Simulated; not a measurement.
## Quasiparticle gap of HfIN (layers cut from the bulk crystal)

How far does one-shot GW move the PBEsol gap of HfIN (layers cut from the bulk crystal)?

Program: an electronic-structure code. Level of theory: PBEsol, then G0W0 on it, plane waves, PAW. Results are calculated unless marked as measured.

### Step 1. The structure

The cell holds 12 atoms: 4 I, 4 Hf and 4 N. Its edges and angles: a = 3.693 Å, b = 3.693 Å, c = 62.600 Å, α = 90.0°, β = 90.0°, γ = 120.0°. It derives from HfIN. Regions: layer 1, 6 atoms (2 I, 2 Hf and 2 N); layer 2, 6 atoms (2 I, 2 Hf and 2 N). Vacuum lies along c.

Coordinates:

```xyz
12
Lattice="3.6928 0.0000 0.0000 -1.8464 3.1980 0.0000 0.0000 0.0000 62.6000" Properties=species:S:1:pos:R:3
I     1.5156    1.2570   22.4523
Hf   -0.3308    2.3230   24.6518
N     3.3620    0.1910   25.0466
N    -0.3308    2.3230   26.7748
Hf    3.3620    0.1910   27.1696
I     1.5156    1.2570   29.3691
I     3.3620    0.1910   33.2309
Hf    1.5156    1.2570   35.4304
N    -0.3308    2.3230   35.8252
N     1.5156    1.2570   37.5534
Hf   -0.3308    2.3230   37.9482
I     3.3620    0.1910   40.1477
```

The start is a generated structure, not a measured one. In the band run's own cell and settings the largest force is 0.11 eV/Å. Spin-orbit coupling is left out unless a step names it. The Coulomb interaction is cut off across the vacuum.

The logs state that the PAW files were generated under PBE.

### Step 2. Relaxing the structure

The structure is relaxed first.

This step: DFT, PBEsol-D3(BJ), plane waves, PAW; PAW set soft_1.

input.yaml reads:

```yaml
crystal:
  lattice:
    - [3.6927611012, 0.0, 0.0]
    - [-1.8463805506, 3.1980249237, 0.0]
    - [0.0, 0.0, 62.6]
  atoms:
    - { symbol: I, position: [0.60695307, 0.39304693, 0.3586622646] }
    - { symbol: Hf, position: [0.27361974, 0.72638026, 0.3937986288] }
    - { symbol: "N", position: [0.94028641, 0.05971359, 0.4001051757] }
    - { symbol: "N", position: [0.27361974, 0.72638026, 0.4277119392] }
    - { symbol: Hf, position: [0.94028641, 0.05971359, 0.434018486] }
    - { symbol: I, position: [0.60695307, 0.39304693, 0.4691548503] }
    - { symbol: I, position: [0.94028641, 0.05971359, 0.5308451497] }
    - { symbol: Hf, position: [0.60695307, 0.39304693, 0.565981514] }
    - { symbol: "N", position: [0.27361974, 0.72638026, 0.5722880608] }
    - { symbol: "N", position: [0.60695307, 0.39304693, 0.5998948243] }
    - { symbol: Hf, position: [0.27361974, 0.72638026, 0.6062013712] }
    - { symbol: I, position: [0.94028641, 0.05971359, 0.6413377354] }
  periodic: [true, true, false]
kpoints:
  mp_grid: { grid: [6, 6, 1] }
hamiltonian:
  xc: pbesol
  dispersion: d3bj
  pseudopotentials: { kind: paw, paw: { folder: soft_1 }, xc_functional: pbe }
scf:
  occupations: { method: fermi_dirac, width: 0.02 }
relax:
  f_tol: 0.01
  max_steps: 100
  cell: {}
output:
  write_density: true
  write_potential: true
  elf: true
  volumetric_format: npy
```

On the command line:

```
$ dft run input.yaml --threads 2 --pin off --max-ram 92160MiB --backend cuda --events-out ev --progress --plain --runs-dir out --devices 1 --max-vram 13GiB
```

Numbers of over 12 decimals in the logs are rounded to 6 here.

The log of the run:

```text
GPUs: using 1 of 1 available (devices: 1).
Engine: dft, x86_64-unknown-linux-gnu
Pseudopotentials: kind: paw
Pseudopotential: I, paw, valence charge 17, recommended cutoff 420 eV (normal), soft_1/I.paw
Pseudopotential: Hf, paw, valence charge 26, recommended cutoff 420 eV (normal), soft_1/Hf.paw
Pseudopotential: N, paw, valence charge 5, recommended cutoff 420 eV (normal), soft_1/N.paw
Functional definition: PBEsol
  exchange = pbesol_x
  correlation = pbesol_c
device memory: the entry about to start is reckoned to put 4.6 GiB on a device that reports 57.6 GiB free (of which the cap on the GPU budget leaves the run 13.0 GiB)
GPU FFT provider: cuFFT
GPU libraries: cuBLAS 13.8.2, cuFFT 12.4.0, cuSOLVER 12.3.4
Crystal: 12 atoms, lattice volume = 739.277 Å³
Basis set: ecut = 420 eV, 14465 PW (Γ), exchange–correlation on 50×50×864 points (8 copies of the dense FFT grid, shifted against one another)
Bands: 116, of which v1, the nominal top of the filled ones, is band 96 counted from 1 (95 counted from 0)
Symmetry: 12 space group operations
Space group: P-3m1 (ITA 164), of the structure as read, at distance tolerance 9.0e-5 Å
k-points: 7 of 36
Non-local potential: I, projectors of the file, l = 0: 2, l = 1: 2, l = 2: 2, l = 3: 1
Non-local potential: Hf, projectors of the file, l = 0: 3, l = 1: 2, l = 2: 2, l = 3: 3
Non-local potential: N, projectors of the file, l = 0: 2, l = 1: 2, l = 2: 1
PAW form: soft (Blöchl's): semilocal exchange-correlation on the pseudo side does not see the compensation charge
PAW frozen core: I, regenerated for the run's functional, and the local potential with it (the file was generated under x = pbe(κ = 0.804, μ = 0.219515), c = pbe(β = 0.066725))
PAW frozen core: Hf, regenerated for the run's functional, and the local potential with it (the file was generated under x = pbe(κ = 0.804, μ = 0.219515), c = pbe(β = 0.066725))
PAW frozen core: N, regenerated for the run's functional, and the local potential with it (the file was generated under x = pbe(κ = 0.804, μ = 0.219515), c = pbe(β = 0.066725))
PAW one-centre angular grid: I, 590 points (default); XC on 64 Gauss nodes
PAW one-centre angular grid: Hf, 590 points (default); XC on 64 Gauss nodes
PAW one-centre angular grid: N, 110 points (default); XC on 64 Gauss nodes
Initial density: superposition of atomic densities (neutral atoms: chi_scale 0, normalization atom)
Initial wavefunctions: pseudopotential atomic-orbital guess
GPU buffer pool allocated for 270000 grid points (all kernels)
GPU transforms: local potential and band sums: pruned to the plane-wave sphere, on 25×25×432
Functional: x = pbesol(κ = 0.804, μ = 0.123457), c = pbesol(β = 0.046)
SCF iter   1: F=—  HF=-93672.838584 eV  |F-HF|=—  |Δ(HF+E_count)|=         —  Δρ=6.78e-2  dr2=5.57e1  ethr=3.10e-3  ⟨swp⟩=10.3  Hψ=4313  notcnv=0  defer=16
preconditioner: auto → LDOS  [insulator: Δε(μ)=0.091 eV  Ē_g=12.747 eV  σ=0.020 eV  W_gap=0.81  n_scr=156 (ndim 8)  ℏωp=15.0 eV  f_vac=0.661  D(μ)=1.25/eV (n_scr^D=10)  ε∞_Penn≈2.4  β→1.0]
SCF iter   2: F=—  HF=-93699.748838 eV  |F-HF|=—  |Δ(HF+E_count)|=    2.69e1  Δρ=1.38e-1  dr2=2.08e2  ethr=3.10e-3  ⟨swp⟩=5.9  Hψ=2124  notcnv=0  defer=102  recentre
SCF iter   3: F=—  HF=-93660.265487 eV  |F-HF|=—  |Δ(HF+E_count)|=    3.95e1  Δρ=1.33e-2  dr2=2.22e0  ethr=3.10e-3  ⟨swp⟩=5.0  Hψ=2412  notcnv=0  defer=76
SCF iter   4: F=—  HF=-93659.828572 eV  |F-HF|=—  |Δ(HF+E_count)|=   4.37e-1  Δρ=4.48e-3  dr2=6.54e-1  ethr=1.16e-3  ⟨swp⟩=3.7  Hψ=1565  notcnv=0  defer=88
SCF iter   5: F=—  HF=-93659.832047 eV  |F-HF|=—  |Δ(HF+E_count)|=   3.48e-3  Δρ=3.45e-3  dr2=7.93e-1  ethr=3.40e-4  ⟨swp⟩=5.6  Hψ=1896  notcnv=0  defer=88
SCF iter   6: F=—  HF=-93659.730942 eV  |F-HF|=—  |Δ(HF+E_count)|=   1.01e-1  Δρ=2.06e-3  dr2=1.61e-1  ethr=3.40e-4  ⟨swp⟩=3.6  Hψ=1117  notcnv=0  defer=88
SCF iter   7: F=—  HF=-93659.711989 eV  |F-HF|=—  |Δ(HF+E_count)|=   1.90e-2  Δρ=1.23e-3  dr2=4.52e-2  ethr=8.39e-5  ⟨swp⟩=4.9  Hψ=1348  notcnv=0  defer=88
SCF iter   8: F=—  HF=-93659.705883 eV  |F-HF|=—  |Δ(HF+E_count)|=   6.11e-3  Δρ=5.26e-4  dr2=2.35e-3  ethr=2.35e-5  ⟨swp⟩=4.6  Hψ=1510  notcnv=0  defer=88
SCF iter   9: F=—  HF=-93659.704881 eV  |F-HF|=—  |Δ(HF+E_count)|=   1.00e-3  Δρ=2.46e-4  dr2=8.06e-4  ethr=1.23e-6  ⟨swp⟩=3.6  Hψ=1941  notcnv=0  defer=88
SCF iter  10: F=—  HF=-93659.705262 eV  |F-HF|=—  |Δ(HF+E_count)|=   3.80e-4  Δρ=1.23e-4  dr2=2.75e-4  ethr=4.20e-7  ⟨swp⟩=3.1  Hψ=1475  notcnv=0  defer=88
SCF iter  11: F=—  HF=-93659.704680 eV  |F-HF|=—  |Δ(HF+E_count)|=   5.82e-4  Δρ=5.23e-5  dr2=1.35e-5  ethr=1.43e-7  ⟨swp⟩=3.0  Hψ=1240  notcnv=0  defer=88
SCF iter  12: F=—  HF=-93659.705983 eV  |F-HF|=—  |Δ(HF+E_count)|=   1.30e-3  Δρ=2.44e-5  dr2=1.86e-6  ethr=7.03e-9  ⟨swp⟩=3.3  Hψ=1635  notcnv=0  defer=88
SCF iter  13: F=—  HF=-93659.705985 eV  |F-HF|=—  |Δ(HF+E_count)|=   2.65e-6  Δρ=9.39e-6  dr2=5.70e-7  ethr=9.68e-10  ⟨swp⟩=3.0  Hψ=1638  notcnv=0  defer=88
SCF iter  14: F=-93659.705986 eV  HF=-93659.705986 eV  |F-HF|=1.25e-8  |Δ(HF+E_count)|=   3.49e-7  Δρ=2.91e-6  dr2=5.98e-8  ethr=5.21e-11  ⟨swp⟩=13.4  Hψ=9242  notcnv=0
SCF 1 converged in 14 iterations: F = -93659.705986 eV  dr2 = 5.98e-8
[...]
relax step   5: F+E_penalty+E_count = -93659.90656355 eV  Δ(F+E_penalty+E_count) = -5.354e-3 eV  max|allowed force component| = 3.229e-2 eV/Å  Δτ_max = 0.0560 Å  P = -0.133 N/m  Ω = 718.542 Å³  energy of the carried Pulay correction = +6.349e-3 eV  fix = [c, alpha, beta]  reactions: c -0.000 N/m  (8 SCF iters, dr2 threshold 9.35e-7 eV, accepted)
relax step   6: F+E_penalty+E_count = -93659.90694427 eV  Δ(F+E_penalty+E_count) = -3.807e-4 eV  max|allowed force component| = 4.973e-2 eV/Å  Δτ_max = 0.0085 Å  P = +0.206 N/m  Ω = 717.599 Å³  energy of the carried Pulay correction = +6.641e-3 eV  fix = [c, alpha, beta]  reactions: c +0.000 N/m  (7 SCF iters, dr2 threshold 6.52e-8 eV, accepted)
relax step   7: F+E_penalty+E_count = -93659.90698987 eV  Δ(F+E_penalty+E_count) = -4.559e-5 eV  max|allowed force component| = 7.985e-4 eV/Å  Δτ_max = 0.0024 Å  P = +0.005 N/m  Ω = 718.008 Å³  energy of the carried Pulay correction = +6.514e-3 eV  fix = [c, alpha, beta]  reactions: c +0.000 N/m  (5 SCF iters, dr2 threshold 1.55e-7 eV, accepted)
relax step   8: F+E_penalty+E_count = -93659.90156779 eV  Δ(F+E_penalty+E_count) = +5.422e-3 eV  max|allowed force component| = 8.010e-4 eV/Å  Δτ_max = 0.0000 Å  P = -0.081 N/m  Ω = 718.008 Å³  fix = [c, alpha, beta]  reactions: c -0.000 N/m  stress off target by 8.11e-2 N/m on what of the cell is left free  SCF on the basis re-selected at this cell (its energy is not comparable with the rows above)  (9 SCF iters)
relax step   9: F+E_penalty+E_count = -93659.90164878 eV  Δ(F+E_penalty+E_count) = -8.100e-5 eV  max|allowed force component| = 4.307e-4 eV/Å  Δτ_max = 0.0010 Å  P = +0.000 N/m  Ω = 717.780 Å³  energy of the carried Pulay correction = +7.082e-5 eV  fix = [c, alpha, beta]  reactions: c +0.000 N/m  (7 SCF iters, dr2 threshold 2.15e-9 eV, accepted)
relax step  10: F+E_penalty+E_count = -93659.90160350 eV  Δ(F+E_penalty+E_count) = +4.528e-5 eV  max|allowed force component| = 4.380e-4 eV/Å  Δτ_max = 0.0000 Å  P = -0.000 N/m  Ω = 717.780 Å³  fix = [c, alpha, beta]  reactions: c -0.000 N/m  stress off target by 2.71e-4 N/m on what of the cell is left free  SCF on the basis re-selected at this cell (its energy is not comparable with the rows above)  (9 SCF iters)
basis re-selected at this cell: Δ(F+E_penalty+E_count) = +4.528e-5 eV, ΔP = -0.001 N/m vs the last step (what re-selecting the basis moved, of the pressure what is left beyond the Pulay correction that the steps carried, after the strain that the cell walked since its last selection, with what the two solves' SCF thresholds leave and, on support functions, any second-order correction that the steps lacked; it is no m [...]
SCF converged after 9 iterations
Free energy (F): -93659.901604 eV
Harris-Foulkes:  -93659.901604 eV  (|F-HF|=2.47e-10)
Internal energy: -93659.901604 eV  (E = F + TS)
E sigma→0 (E₀):  -93659.901604 eV
Fermi energy:    -4.469251 eV
--- Per-component energies (eV) ---
  E_band       = -5006.535692
  E_kinetic    = 2788.833000
  E_local      = -2732366.164209  (includes V_loc(G=0)·N_el)
  E_nonlocal   = 886.785833
  E_hartree    = 1363552.670133
  E_xc         = -1726.731941
  E_vxc        = -1767.578759  (∫ρ·V_xc dr)
  E_paw        = -49618.741162  (= ΣΔE_a)
  E_vpaw       = -1653.744880  (= ΣTr[D̂ρ^β])
  E_aug_tail   = -0.006417  (compensation charges beyond the density's cutoff)
  E_ewald      = 1322820.340350
  E_disp       = -3.652353  (pairwise vdW)
  E_core_change = 6.765163  (= ΣΔE_core)
  E_smearing   = -0.000000  (= −TS)
  E_closure    = 0.000000  (closes the sum)
  Σ components = -93659.901604   (vs F -93659.901604, Δ=0.00e0)
--- Forces (eV/Å), atoms counted from 1 ---
  atom   1  I      0.00000000     0.00000000    -0.00018701
  atom   2  Hf     0.00000000     0.00000000    -0.00002296
  atom   3  N      0.00000000    -0.00000000    -0.00043805
  atom   4  N      0.00000000     0.00000000     0.00025530
  atom   5  Hf     0.00000000    -0.00000000     0.00000755
  atom   6  I      0.00000000    -0.00000000    -0.00001355
  atom   7  I      0.00000000     0.00000000     0.00001355
  atom   8  Hf     0.00000000     0.00000000    -0.00000755
  atom   9  N     -0.00000000    -0.00000000    -0.00025530
  atom  10  N      0.00000000     0.00000000     0.00043805
  atom  11  Hf    -0.00000000    -0.00000000     0.00002296
  atom  12  I     -0.00000000    -0.00000000     0.00018701
  max |Σ_I F_I| component: 2.31e-17 eV/Å
--- 2D stress c σ (N/m, compression-positive) ---
       -0.000271       0.000000       0.000000
       -0.000000      -0.000271       0.000000
        0.000000       0.000000      -0.000000
  P = ½ c Tr σ = -0.0003 N/m
--- Band table (eV; the first three rows and the last of 7) ---
  k-point 0: bands = [... 92 lower, -4.9514, -4.9514, -4.8912, -4.8912, -2.8163, -2.7363, -2.7325, -2.7325, ... 16 higher]
  k-point 1: bands = [... 92 lower, -5.6052, -5.5754, -5.4214, -5.3184, -2.5961, -2.5185, -2.4539, -2.4215, ... 16 higher]
  k-point 2: bands = [... 92 lower, -6.3030, -6.1619, -6.1357, -6.0211, -2.2986, -2.2226, -2.1859, -2.1484, ... 16 higher]
  k-point 6: bands = [... 92 lower, -7.2492, -7.1361, -6.2060, -6.2060, -4.0344, -4.0344, -2.7233, -2.7233, ... 16 higher]
  ° read free of the cell's end (the report's vacuum.weakly_bound_levels)
--- Relaxed structure (8 steps of the walk, 8 accepted, 2 SCFs on fresh bases) ---
  F+E_penalty+E_count = -93659.90160350 eV   max|allowed force component| = 4.380e-4 eV/Å   (the final SCF, on the basis selected at the relaxed cell)
  cell:  # Å, volume = 717.7804 Å³
    - [3.638675, 0, 0]
    - [-1.819338, 3.151185, 0]
    - [0, 0, 62.6]
  atoms:
    - { symbol: I, position: [0.606953, 0.393047, 0.364432] }
    - { symbol: Hf, position: [0.27361974, 0.726380, 0.399125] }
    - { symbol: N, position: [0.940286, 0.059714, 0.405451] }
    - { symbol: N, position: [0.27361974, 0.726380, 0.433201] }
    - { symbol: Hf, position: [0.940286, 0.059714, 0.439523] }
    - { symbol: I, position: [0.606953, 0.393047, 0.474099] }
    - { symbol: I, position: [0.940286, 0.059714, 0.525901] }
    - { symbol: Hf, position: [0.606953, 0.393047, 0.560477] }
    - { symbol: N, position: [0.27361974, 0.726380, 0.566799] }
    - { symbol: N, position: [0.606953, 0.393047, 0.594549] }
    - { symbol: Hf, position: [0.27361974, 0.726380, 0.600875] }
    - { symbol: I, position: [0.940286, 0.059714, 0.635568] }
```

The job ended after 40 s (1 × NVIDIA H100 80GB HBM3 (shared by 6 runs) with 2 threads of AMD EPYC 7R13 (Zen 3), shared host; peak memory 1.2 GiB; 53 s of CPU time).

Relaxation path:

```
step  energy less that of the first step (eV)  largest force component (eV/Å)  volume (Å³)
   1                                   0.0000                          0.3042       739.28
   2                                  -0.1156                          0.4000       716.33
   3                                  -0.1931                          0.1358       715.52
   4                                  -0.1952                          0.1223       717.54
   5                                  -0.2006                          0.0323       718.54
   6                                  -0.2010                          0.0497       717.60
   7                                  -0.2010                          0.0008       718.01
  8*                                  -0.1956                          0.0008       718.01
   9                                  -0.1957                          0.0004       717.78
 10*                                  -0.1956                          0.0004       717.78
```

Relaxation steps marked * repeat the geometry before them on a plane-wave basis chosen anew for their cell, so energy and pressure can jump there.

The run keeps the 12 symmetry operations that it works with, so distortions that break them were not tested.

```
cell as run  before  after  change
      a (Å)   3.693  3.639  -1.5 %
      b (Å)   3.693  3.639  -1.5 %
```

The atoms that moved most (Å, along periodic axes as changes of fractional coordinates times the final cell, across vacuum about the mean position):

```
atom     dx     dy      dz  length
 I12  0.000  0.000  -0.361   0.361
  I1  0.000  0.000   0.361   0.361
 Hf5  0.000  0.000   0.345   0.345
 Hf8  0.000  0.000  -0.345   0.345
  N9  0.000  0.000  -0.344   0.344
  N4  0.000  0.000   0.344   0.344
 N10  0.000  0.000  -0.335   0.335
  N3  0.000  0.000   0.335   0.335
```

The relaxed structure:

```cif
data_structure
_symmetry_space_group_name_H-M 'P 1'
_symmetry_Int_Tables_number 1
_cell_length_a 3.6387
_cell_length_b 3.6387
_cell_length_c 62.6000
_cell_angle_alpha 90.000
_cell_angle_beta 90.000
_cell_angle_gamma 120.000
_cell_volume 717.78
loop_
_atom_site_label
_atom_site_type_symbol
_atom_site_fract_x
_atom_site_fract_y
_atom_site_fract_z
_atom_site_occupancy
I1 I 0.60695 0.39305 0.36443 1
Hf2 Hf 0.27362 0.72638 0.39912 1
N3 N 0.94029 0.05971 0.40545 1
N4 N 0.27362 0.72638 0.43320 1
Hf5 Hf 0.94029 0.05971 0.43952 1
I6 I 0.60695 0.39305 0.47410 1
I7 I 0.94029 0.05971 0.52590 1
Hf8 Hf 0.60695 0.39305 0.56048 1
N9 N 0.27362 0.72638 0.56680 1
N10 N 0.60695 0.39305 0.59455 1
Hf11 Hf 0.27362 0.72638 0.60088 1
I12 I 0.94029 0.05971 0.63557 1
```

The program's warnings for this run: band table not solved further.

[end of part 1 of 3]

[Paths, hosts, dates, memory and timing lines, banners, echoed tables and standing remarks are left out of the program output.]

[Logs are printed without paths, hosts, clocks, repeated set-up lines and the standing remarks that a program may print on its own settings, such as how far it seeks lower states.]

[Runs of the session that timed out or met a known fault of the program may be left out.]

[Cells called generated may have been cut or substituted from an entry of the Crystallography Open Database or the Materials Project.]

[Hosts, paths, dates, database ids (printed as entryN), source tags and the programs' standing remarks are cut or masked in the printed files.]
